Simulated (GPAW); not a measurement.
# Core-hole calculation of the Cl K edge in Cd2P3Cl (C2/c), part 2 of 2

What does one-electron theory with a core hole give for the Cl K edge of Cd2P3Cl (C2/c)?

GPAW 26.7.0; X-ray absorption from dipole matrix elements to empty bands, plane-wave PAW LDA.

So far. Step 2 (The field without a hole): The mesh shows a gap of 1.17 eV, so the hole is first treated in a charged cell, without the excited electron.

## 4. Spectrum with FCH, Cl atom 5

The holes are 6.1 Å apart. In GPAW the data set carries the hole's charge, so charge=0 means a charged cell and charge=-1 a neutral one. The excited electron is left out and a uniform background balances the charge. After the field has converged, empty bands are computed with the density fixed and the dipole matrix elements are summed.

The absorber has 2 Cd at 2.72 Å (bent, 90°, site symmetry 2).

xas.py reads:

```python
import numpy as np
from ase import Atoms
from ase.parallel import parprint, paropen
from gpaw import GPAW, PW, FermiDirac, Mixer, MixerDif, setup_paths
from gpaw.test import gen
setup_paths.insert(0, '.')
gen('Cl', name='fch1s', xcname='LDA', corehole=(1, 0, 1), write_xml=True)
from gpaw.mpi import world
world.barrier()

atoms = Atoms('Cd4Cl2P6',
    cell=[[4.01822625, -4.53008193, 0],
     [4.01822625, 4.53008193, 0],
     [-1.39253237, 0, 7.46562202]],
    scaled_positions=[[0.8951623, 0.591458, 0.78676281],
     [0.408542, 0.1048377, 0.71323719],
     [0.1048377, 0.408542, 0.21323719],
     [0.591458, 0.8951623, 0.28676281],
     [0.86393016, 0.13606984, 0.75],
     [0.13606984, 0.86393016, 0.25],
     [0.3047372, 0.6952628, 0.75],
     [0.6952628, 0.3047372, 0.25],
     [0.33865377, 0.43066318, 0.53481409],
     [0.56933682, 0.66134623, 0.96518591],
     [0.66134623, 0.56933682, 0.46518591],
     [0.43066318, 0.33865377, 0.03481409]],
    pbc=True)
atoms.calc = calc = GPAW(legacy_gpaw=True, mode=PW(430, force_complex_dtype=True), xc='LDA', setups={4: 'fch1s'},
    kpts={'size': (3, 3, 2), 'gamma': True}, occupations=FermiDirac(0.02),
    charge=0, mixer=Mixer(0.1, 5, 50), maxiter=150,
    convergence={'density': 0.0001, 'eigenstates': 1e-6}, txt='scf.txt')
energy = atoms.get_potential_energy() + calc.get_reference_energy()
ef = calc.get_fermi_level()
out = dict(energy=energy, fermi=ef, forces=atoms.get_forces().tolist())
parprint(f'all-electron energy {energy:.4f} eV, Fermi level {ef:.4f} eV')
ev = np.array([[calc.get_eigenvalues(k, s) for k in range(len(calc.get_ibz_k_points()))] for s in range(calc.get_number_of_spins())])
out['homo'], out['lumo'], out['counts'] = ev[ev < ef].max(), ev[ev > ef].min(), sorted(set((ev < ef).sum((0, 2)).tolist()))
out['filled'] = (ev[:, 0] < ef).sum(1).tolist()

from ase.units import Ha
from gpaw.xas import dipole_matrix_elements
nb = int(calc.get_number_of_electrons() / 2) + 164
top, nb = nb, nb + 8 + nb // 12
nscf = calc.fixed_density(kpts={'size': (3, 3, 3), 'gamma': True}, nbands=nb,
    convergence={'bands': top, 'eigenstates': 5e-3}, maxiter=60, txt='nscf.txt')
cell = atoms.cell.array
ops = [cell.T @ U.T @ np.linalg.inv(cell.T) for U in nscf.wfs.kd.symmetry.op_scc]
filled = [46]  # bands filled in the ground state, by spin
E = np.arange(-6, 34, 0.1)
fwhm = np.interp(E, [4, 25], [0.9, 3.5])
Y, X, zero, highest = 0, 0, 1e9, 1e9
for spin in range(nscf.get_number_of_spins()):
    wfs = nscf.wfs
    mine = wfs.bd.get_slice()  # this rank's bands
    A = dipole_matrix_elements(wfs.setups[4])
    eps = np.zeros((wfs.kd.nibzkpts, nb))
    d = np.zeros((3, A.shape[1], wfs.kd.nibzkpts, nb), complex)
    for kpt in wfs.kpt_u:
        if kpt.s == spin and 4 in kpt.P_ani:
            eps[kpt.k, mine] = kpt.eps_n * Ha
            d[:, :, kpt.k, mine] = (kpt.weight * wfs.nspins / 2) ** 0.5 * np.inner(A, kpt.P_ani[4])
    world.sum(eps)
    world.sum(d)
    T = np.einsum('amkn,bmkn->abkn', d, d.conj()).real
    T = sum(np.einsum('ai,ijkn,bj->abkn', R, T, R) for R in ops) / len(ops)
    empty = np.ones_like(eps, bool) & (np.arange(nb) >= filled[spin])
    zero, highest = min(zero, eps[empty].min()), min(highest, eps[:, top - 1].min())
    lines = [(eps, T, empty)] if spin == 0 else lines + [(eps, T, empty)]
for eps, T, empty in lines:
    f = np.einsum('aakn->akn', T).reshape(3, -1)
    x = eps.ravel() - zero
    w = np.interp(x, E, fwhm) / 2.35482
    g = np.exp(-0.5 * ((E[:, None] - x) / w) ** 2) / (w * (2 * np.pi) ** 0.5)
    Y = Y + (f * empty.ravel()) @ g.T
    X = X + (f * ~empty.ravel()) @ g.T
out.update(E=E.round(2).tolist(), xas=Y.tolist(), xes=X.tolist(), zero=zero, valid=highest - zero, nk=len(eps), nb=nb)
for i in range(0, len(E), 10):
    parprint(f'{E[i]:7.2f}', *(f'{v:10.3e}' for v in Y[:, i]))
import json
with paropen('out.json', 'w') as f:
    json.dump(out, f)
```

Started as:

```
OMP_NUM_THREADS=1 mpirun -n 4 gpaw python xas.py
```

Numbers of over 12 decimals in the logs are rounded to 6 here.

Log:

```text
Input parameters:
  convergence: {density: 0.0001,
                eigenstates: 1e-06}
  kpts: {gamma: True,
         size: (3, 3, 2)}
  maxiter: 150
  mixer: {backend: pulay,
          beta: 0.1,
          method: separate,
          nmaxold: 5,
          weight: 50}
  mode: {ecut: 430.0,
         force_complex_dtype: True,
         name: pw}
  occupations: {fixmagmom: False,
                name: fermi-dirac,
                width: 0.02}
  setups: {4: fch1s}

Initialize ...

[... PAW data sets ...]

Reference energy: -685981.691747  # eV

Spin-paired calculation

[... convergence settings ...]
Symmetries present (total): 1
  [... symmetry matrices ...]

18 k-points: 3 x 3 x 2 Monkhorst-Pack grid + [0.000000,0.000000,1/4]
10 k-points in the irreducible part of the Brillouin zone
       k-points in crystal coordinates                weights
   0:     0.00000000    0.00000000    0.00000000          1/18
   1:     0.00000000    0.00000000    0.50000000          1/18
   2:     0.00000000    0.33333333    0.00000000          2/18
   3:     0.00000000    0.33333333    0.50000000          2/18
   4:     0.33333333   -0.33333333    0.00000000          2/18
   5:     0.33333333   -0.33333333    0.50000000          2/18
   6:     0.33333333    0.00000000    0.00000000          2/18
   7:     0.33333333    0.00000000    0.50000000          2/18
   8:     0.33333333    0.33333333    0.00000000          2/18
   9:     0.33333333    0.33333333    0.50000000          2/18

Wave functions: Plane wave expansion
  Cutoff energy: 430.000 eV
  Number of coefficients (min, max): 5485, 5513
  Pulay-stress correction: 0.000000 eV/Ang^3 (de/decut=0.000000)
  Using FFTW library
  Wavefunction extrapolation:
    Improved wavefunction reuse through dual PAW basis

Occupation numbers: Fermi-Dirac:
  width: 0.0200  # eV

Eigensolver
   Davidson(niter=2)

Densities:
  Coarse grid: 30*30*40 grid
  Fine grid: 60*60*80 grid
  Total Charge: 1.000000

Density mixing:
  Method: separate
  Backend: pulay
  Linear mixing parameter: 0.1
  old densities: 5
  Width of damping distribution: 1.1
  Damping of long wavelength oscillations: 50

[... Hamiltonian set-up ...]
Number of atoms: 12
Number of atomic orbitals: 68
Number of bands in calculation: 60
Number of valence electrons: 92
Bands to converge: occupied

... initialized

Initializing position-dependent things.

Density initialized from atomic densities
Creating initial wave functions:
  60 bands from LCAO basis set

                P
               P
                  Cd
         Cd  P
            Cl    Cl
                 P   Cd
            Cd
               P
              P

Atomic positions and initial magnetic moments

Positions:
   0 Cd     4.877984   -1.375805    5.873674    ( 0.0000,  0.0000,  0.0000)
   1 Cd     1.069670   -1.375805    5.324759    ( 0.0000,  0.0000,  0.0000)
   2 Cd     1.765936    1.375805    1.591948    ( 0.0000,  0.0000,  0.0000)
   3 Cd     5.574250    1.375805    2.140863    ( 0.0000,  0.0000,  0.0000)
   4 Cl     2.973827   -3.297267    5.599217    ( 0.0000,  0.0000,  0.0000)
   5 Cl     3.670093    3.297267    1.866406    ( 0.0000,  0.0000,  0.0000)
   6 P      2.973827    1.769113    5.599217    ( 0.0000,  0.0000,  0.0000)
   7 P      3.670093   -1.769113    1.866406    ( 0.0000,  0.0000,  0.0000)
   8 P      2.346544    0.416810    3.992720    ( 0.0000,  0.0000,  0.0000)
   9 P      3.601110    0.416810    7.205713    ( 0.0000,  0.0000,  0.0000)
  10 P      4.297376   -0.416810    3.472902    ( 0.0000,  0.0000,  0.0000)
  11 P      3.042810   -0.416810    0.259909    ( 0.0000,  0.0000,  0.0000)

Unit cell:
           periodic     x           y           z      points  spacing
  1. axis:    yes    4.018226   -4.530082    0.000000    30     0.1985
  2. axis:    yes    4.018226    4.530082    0.000000    30     0.1985
  3. axis:    yes   -1.392532    0.000000    7.465622    40     0.1866

  Lengths:   6.055393   6.055393   7.594383
  Angles:   96.988838  96.988838  96.853332

Effective grid spacing dv^(1/3) = 0.1962

iter:   1   -71.333497
iter:   2   -70.056081   -1.45  -1.16
iter:   3   -67.996072   -1.15  -1.21
iter:   4   -67.911719   -2.86  -1.45
iter:   5   -67.831945   -2.34  -1.50
iter:   6   -67.773641   -2.54  -1.93
iter:   7   -67.765828   -2.91  -2.14
iter:   8   -67.758457c  -4.48  -2.57
iter:   9   -67.752014c  -3.52  -2.67
iter:  10   -67.751822c  -5.07  -3.02
iter:  11   -67.751763c  -5.31  -3.19
iter:  12   -67.751741c  -5.82  -3.36
iter:  13   -67.751732c  -6.83c -3.78
iter:  14   -67.751730c  -7.49c -3.84
iter:  15   -67.751724c  -6.70c -3.89
iter:  16   -67.751724c  -7.74c -4.42c

Converged after 16 iterations.

Dipole moment: (-0.123229, -0.434725, 0.660655) |e|*Ang

Energy contributions relative to reference atoms: (reference = -685981.691747)

Kinetic:        +45.065432
Potential:      -57.865759
External:        +0.000000
XC:             -55.517017
Entropy (-ST):   -0.000000
Local:           +0.565620
SIC:             +0.000000
--------------------------
Free energy:    -67.751724
Extrapolated:   -67.751724

Showing only first 2 kpts
 Kpt  Band  Eigenvalues  Occupancy
  0    44      3.50380    2.00000
  0    45      3.75903    2.00000
  0    46      6.19341    0.00000
  0    47      6.67645    0.00000

  1    44      3.95425    2.00000
  1    45      3.96017    2.00000
  1    46      6.33867    0.00000
[...]
Fermi level: 4.72878

Gap: 1.105 eV
Transition (v -> c):
  (s=0, k=8, n=45, [0.33, 0.33, 0.00]) -> (s=0, k=4, n=46, [0.33, -0.33, 0.00])
Direct/indirect transitions are different
Direct gap: 1.261 eV
Transition at: (s=0, k=4, n=45, [0.33, -0.33, 0.00])

Forces in eV/Ang:
  0 Cd    0.56779    0.64065    0.06136
  1 Cd   -0.56779    0.64065   -0.06136
  2 Cd    0.14691    0.13110    0.20798
  3 Cd   -0.14691    0.13110   -0.20798
  4 Cl   -0.00000   -0.70011    0.00000
  5 Cl   -0.00000   -0.28553   -0.00000
  6 P     0.00000    0.16301   -0.00000
  7 P     0.00000   -0.41072    0.00000
  8 P    -0.19123   -0.21379   -0.22246
  9 P     0.19123   -0.21379    0.22246
 10 P     0.18449    0.05909    0.18355
 11 P    -0.18449    0.05909   -0.18355
Scalar-relativistic atomic LDA calculation for Cl (Chlorine, Z=17)
Core hole in 1s state (1s occupation: 1.0)
450 radial gridpoints.
|------------------------------------------------|
|------------------------------------------------|
[... the atom generator's iteration count ...]

Energy contributions:
-------------------------
Kinetic:     +356.732518
XC:           -22.239746
Potential:   -690.338691
-------------------------
Total:       -355.845919

state      eigenvalue         ekin         rmax
-----------------------------------------------
1s^1.0 :  -107.726002   141.772241        0.059
2s^2.0 :   -10.972790    23.767707        0.349
2p^6.0 :    -8.968435    23.615349        0.282
3s^2.0 :    -1.303438     4.240034        1.185
3p^5.0 :    -0.820961     3.450540        1.257
-----------------------------------------------
(units: Bohr and Hartree)

Generating PAW setup
Kinetic energy of the core from tauc = 331.998599
Cutoffs:
rc(s)=1.500
rc(p)=1.500
rc(d)=1.500
rc(vbar)=1.350
rc(comp)=1.500
rc(nct)=1.500

Kinetic energy of the core states: 330.999752
Charge: 1.0
Core electrons: 9.0
Valence electrons: 7.0
Pseudo-core charge: 0.090694
Shape function alpha=4.444
Pseudo-electron charge 7.494753
state    eigenvalue         norm
--------------------------------
3s(2) :    -1.303438     1.198160
*s    :    -0.303438
3p(5) :    -0.820961     1.001548
*p    :     0.179039
*d    :     0.000000
--------------------------------

Diagonalizing with gridspacing h=0.050

state   all-electron     PAW
-------------------------------
3s:      -1.303438    -1.304343
3p:      -0.820961    -0.822054
*d:                   -0.151956
*f:                   -0.015229
-------------------------------
all-electron energy -686049.4435 eV, Fermi level 4.7288 eV
[...]
31.00  1.842e-06  1.816e-06  1.890e-06
  32.00  1.730e-06  1.731e-06  1.786e-06
  33.00  1.636e-06  1.684e-06  1.724e-06
```

Wall time 77 s (4 MPI ranks of Intel Xeon Platinum 8375C at 2.90GHz (Ice Lake), shared host); peak memory 0.43 GiB.

The Cl K spectrum, Cl atom 5, full core hole (charged cell) (energy from the lowest empty level; intensity scaled to a mean of 1 over the first 20 eV; polarised curves are means over the symmetry-equivalent atoms):

```csv
E (eV),isotropic,ε ∥ x,ε ∥ y,ε ∥ z
-2.0,0.00,0.00,0.00,0.00
-1.0,0.00,0.00,0.00,0.00
0.0,0.09,0.10,0.16,0.01
1.0,0.86,1.18,0.96,0.42
2.0,1.27,1.45,1.54,0.81
3.0,0.88,0.94,1.33,0.36
4.0,0.91,1.20,1.01,0.52
5.0,1.19,1.41,1.32,0.84
6.0,0.87,0.81,0.77,1.04
7.0,0.75,0.65,0.72,0.87
8.0,0.79,0.64,0.77,0.97
9.0,0.90,0.88,0.68,1.15
10.0,1.02,1.22,0.74,1.09
11.0,1.11,1.19,0.94,1.20
12.0,1.20,1.07,1.19,1.35
13.0,1.17,0.90,1.27,1.35
14.0,1.10,0.81,1.19,1.29
15.0,1.04,0.81,1.11,1.20
16.0,0.98,0.91,0.98,1.06
17.0,0.99,1.10,0.89,1.00
18.0,1.09,1.27,0.98,1.01
19.0,1.18,1.37,1.19,0.99
20.0,1.21,1.34,1.31,0.99
21.0,1.17,1.20,1.29,1.02
22.0,1.11,1.09,1.22,1.02
23.0,1.08,1.06,1.18,1.01
24.0,1.12,1.12,1.17,1.07
25.0,1.21,1.23,1.20,1.21
26.0,1.31,1.33,1.27,1.34
27.0,1.37,1.39,1.32,1.41
28.0,1.36,1.38,1.31,1.40
29.0,1.31,1.33,1.27,1.35
30.0,1.25,1.25,1.21,1.28
31.0,1.18,1.17,1.15,1.20
```

Main maxima below 24 eV (height): 1.9 eV (1.27), 4.7 eV (1.25), 12.2 eV (1.21) and 19.8 eV (1.21). A K edge sees empty p states on the absorber.

The hole costs E(hole) − E(ground) = 2819.57 eV, and the lowest empty level of the hole cell on the spectrum's mesh lies at 5.33 eV, which puts the zero at 2824.90 eV. One term is added: -17.80 eV, since the hole is spin-paired here and a spin-polarised one costs that much less in the free atom (computed apart). The photon energy is then 2807.10 eV. The functional and the charged cell's background leave an error in such absolute values: in the free atom LDA prices this hole 9.7 eV below PBE (computed apart), and PBE is itself good to a few eV.

## 5. Spectrum with HCH, Cl atom 5

The holes are 6.1 Å apart. The data set carries half a charge, which charge=0 leaves uncompensated but for the background. Half a hole is Slater's transition state, a compromise that weakens the attraction. After the field has converged, empty bands are computed with the density fixed and the dipole matrix elements are summed.

Changed against the first core-hole run: core hole from full to half.

Edit xas.py of step 4 so:

```diff
@@ -6,3 +6,3 @@
 setup_paths.insert(0, '.')
-gen('Cl', name='fch1s', xcname='LDA', corehole=(1, 0, 1), write_xml=True)
+gen('Cl', name='hch1s', xcname='LDA', corehole=(1, 0, 0.5), write_xml=True)
 from gpaw.mpi import world
@@ -27,3 +27,3 @@
     pbc=True)
-atoms.calc = calc = GPAW(legacy_gpaw=True, mode=PW(430, force_complex_dtype=True), xc='LDA', setups={4: 'fch1s'},
+atoms.calc = calc = GPAW(legacy_gpaw=True, mode=PW(430, force_complex_dtype=True), xc='LDA', setups={4: 'hch1s'},
     kpts={'size': (3, 3, 2), 'gamma': True}, occupations=FermiDirac(0.02),
```

Log:

```text
Input parameters:
  convergence: {density: 0.0001,
                eigenstates: 1e-06}
  kpts: {gamma: True,
         size: (3, 3, 2)}
  maxiter: 150
  mixer: {backend: pulay,
          beta: 0.1,
          method: separate,
          nmaxold: 5,
          weight: 50}
  mode: {ecut: 430.0,
         force_complex_dtype: True,
         name: pw}
  occupations: {fixmagmom: False,
                name: fermi-dirac,
[...]
*p    :     0.446985
*d    :     0.000000
--------------------------------

Diagonalizing with gridspacing h=0.050

state   all-electron     PAW
-------------------------------
3s:      -1.016569    -1.017370
3p:      -0.553015    -0.553825
*d:                   -0.016623
*f:                    0.032295
-------------------------------
all-electron energy -687481.6986 eV, Fermi level 4.6845 eV
[...]
32.00  1.991e-06  1.930e-06  1.995e-06
  33.00  1.863e-06  1.866e-06  1.930e-06
[key lines of the parts left out:]
Converged after 15 iterations.
Dipole moment: (-0.057717, -0.141805, 0.309431) |e|*Ang
Free energy:    -58.193894
Fermi level: 4.68448
```

Run time: 78 s. Hardware: 4 MPI ranks; peak memory 0.43 GiB.

```csv
E (eV),first run,this run
-2.0,0.00,0.00
-1.0,0.00,0.00
0.0,0.09,0.10
1.0,0.86,0.96
2.0,1.27,1.36
3.0,0.88,0.93
4.0,0.91,0.97
5.0,1.19,1.34
6.0,0.87,1.02
7.0,0.75,0.79
8.0,0.79,0.79
9.0,0.90,0.84
10.0,1.02,0.94
11.0,1.11,1.00
12.0,1.20,1.14
13.0,1.17,1.18
14.0,1.10,1.13
15.0,1.04,1.04
16.0,0.98,0.94
17.0,0.99,0.92
18.0,1.09,0.98
19.0,1.18,1.09
20.0,1.21,1.14
21.0,1.17,1.12
22.0,1.11,1.06
23.0,1.08,1.02
24.0,1.12,1.03
25.0,1.21,1.10
26.0,1.31,1.20
27.0,1.37,1.29
28.0,1.36,1.31
29.0,1.31,1.29
30.0,1.25,1.24
31.0,1.18,1.17
```

Against the first run the r.m.s. difference is 8 %. The highest intensity below 16 eV goes from 1.9 eV (1.27) to 1.9 eV (1.37).

## 6. Spectrum with FCH, Cl atom 5

A test of how far the result depends on this setting.

Changed against the first core-hole run: k-point spacing of the spectrum to 0.51.

Edit xas.py of step 5 so:

```diff
@@ -6,3 +6,3 @@
 setup_paths.insert(0, '.')
-gen('Cl', name='hch1s', xcname='LDA', corehole=(1, 0, 0.5), write_xml=True)
+gen('Cl', name='fch1s', xcname='LDA', corehole=(1, 0, 1), write_xml=True)
 from gpaw.mpi import world
@@ -27,3 +27,3 @@
     pbc=True)
-atoms.calc = calc = GPAW(legacy_gpaw=True, mode=PW(430, force_complex_dtype=True), xc='LDA', setups={4: 'hch1s'},
+atoms.calc = calc = GPAW(legacy_gpaw=True, mode=PW(430, force_complex_dtype=True), xc='LDA', setups={4: 'fch1s'},
     kpts={'size': (3, 3, 2), 'gamma': True}, occupations=FermiDirac(0.02),
@@ -43,3 +43,3 @@
 top, nb = nb, nb + 8 + nb // 12
-nscf = calc.fixed_density(kpts={'size': (3, 3, 3), 'gamma': True}, nbands=nb,
+nscf = calc.fixed_density(kpts={'size': (3, 3, 2), 'gamma': True}, nbands=nb,
     convergence={'bands': top, 'eigenstates': 5e-3}, maxiter=60, txt='nscf.txt')
```

Log:

```text
Input parameters:
  convergence: {density: 0.0001,
                eigenstates: 1e-06}
  kpts: {gamma: True,
         size: (3, 3, 2)}
  maxiter: 150
  mixer: {backend: pulay,
          beta: 0.1,
          method: separate,
          nmaxold: 5,
          weight: 50}
  mode: {ecut: 430.0,
         force_complex_dtype: True,
         name: pw}
  occupations: {fixmagmom: False,
                name: fermi-dirac,
[...]
*p    :     0.179039
*d    :     0.000000
--------------------------------

Diagonalizing with gridspacing h=0.050

state   all-electron     PAW
-------------------------------
3s:      -1.303438    -1.304343
3p:      -0.820961    -0.822054
*d:                   -0.151956
*f:                   -0.015229
-------------------------------
all-electron energy -686049.4435 eV, Fermi level 4.7288 eV
[...]
32.00  1.746e-06  1.721e-06  1.863e-06
  33.00  1.651e-06  1.693e-06  1.788e-06
[key lines of the parts left out:]
Converged after 16 iterations.
Dipole moment: (-0.123229, -0.434725, 0.660655) |e|*Ang
Free energy:    -67.751724
Fermi level: 4.72878
```

The job ended after 66 s (4 MPI ranks; peak memory 0.35 GiB).

These settings depart from the first run's and aren't meant as converged.

Against the first run the r.m.s. difference is 4 %. The highest intensity below 16 eV goes from 1.9 eV (1.27) to 2.0 eV (1.26).

```csv
E (eV),first run,this run
-2.0,0.00,0.00
-0.5,0.01,0.02
1.0,0.86,0.85
2.5,1.05,1.03
4.0,0.91,1.12
5.5,0.99,0.90
7.0,0.75,0.77
8.5,0.83,0.85
10.0,1.02,0.99
11.5,1.17,1.16
13.0,1.17,1.19
14.5,1.07,1.07
16.0,0.98,0.99
17.5,1.03,1.04
19.0,1.18,1.17
20.5,1.20,1.20
22.0,1.11,1.11
23.5,1.09,1.11
25.0,1.21,1.22
26.5,1.35,1.34
28.0,1.36,1.35
29.5,1.28,1.28
31.0,1.18,1.18
```

## 7. What came out

| Quantity | Value |
| --- | --- |
| absorber and edge | Cl K, atom 5 of the ground-state input (counted from 1) |
| surroundings | 2 Cd at 2.72 Å (bent, 90°, site symmetry 2) |
| highest intensity below 16 eV | 1.9 eV above the zero, height 1.27 |
| photon energy of the zero, with the added terms | 2807.1 eV (raw 2824.9 eV; LDA puts this hole about 10 eV below PBE, itself good to a few eV) |

The Cl K edge of atom 5, with 2 Cd at 2.72 Å (bent, 90°, site symmetry 2), has its highest intensity of the first 16 eV at 1.9 eV above the zero, near 2809 eV in photon energy (LDA puts this hole about 10 eV below PBE, itself good to a few eV), 1.3 times the mean level of the first 20 eV (Gaussian full width 0.9 eV up to 4 eV, rising linearly to 3.5 eV at 25 eV). Changing the core hole from full to half alters the shape by 8 % r.m.s., so the result is insensitive to this choice. At the Cl K edge of atom 5 polarisation matters most near 2.8 eV, where the curves differ by 1.0 on this scale. The holes are only 6.1 Å apart, so the shape is probably not converged with cell size; no larger cell was run here. The mesh is coarse (0.35 Å⁻¹ between points), so small maxima may be mesh ripples. Lifetime broadening is put in by hand, and intensities beyond about 20 eV depend on it and on the partial waves. The structure is a computed Materials Project entry and may be a hypothetical form.

[Banner, clock and machine lines of the logs are left out without a mark of their own.]

[Logs are printed without paths, hosts, clocks, repeated set-up lines and the standing remarks that a program may print on its own settings, such as how far it seeks lower states.]

[Hosts, paths, dates, database ids (printed as entryN), source tags and the programs' standing remarks are cut or masked in the printed files.]

[Lists of maxima count a maximum above −3 eV only where it reaches 4 % of the highest in the window and stands out from its surroundings by 2 % of it (1.5 % where it reaches 55 %); shoulders and weaker maxima are passed over, and of the rest the first, up to two pre-edge ones and the few strongest are named.]
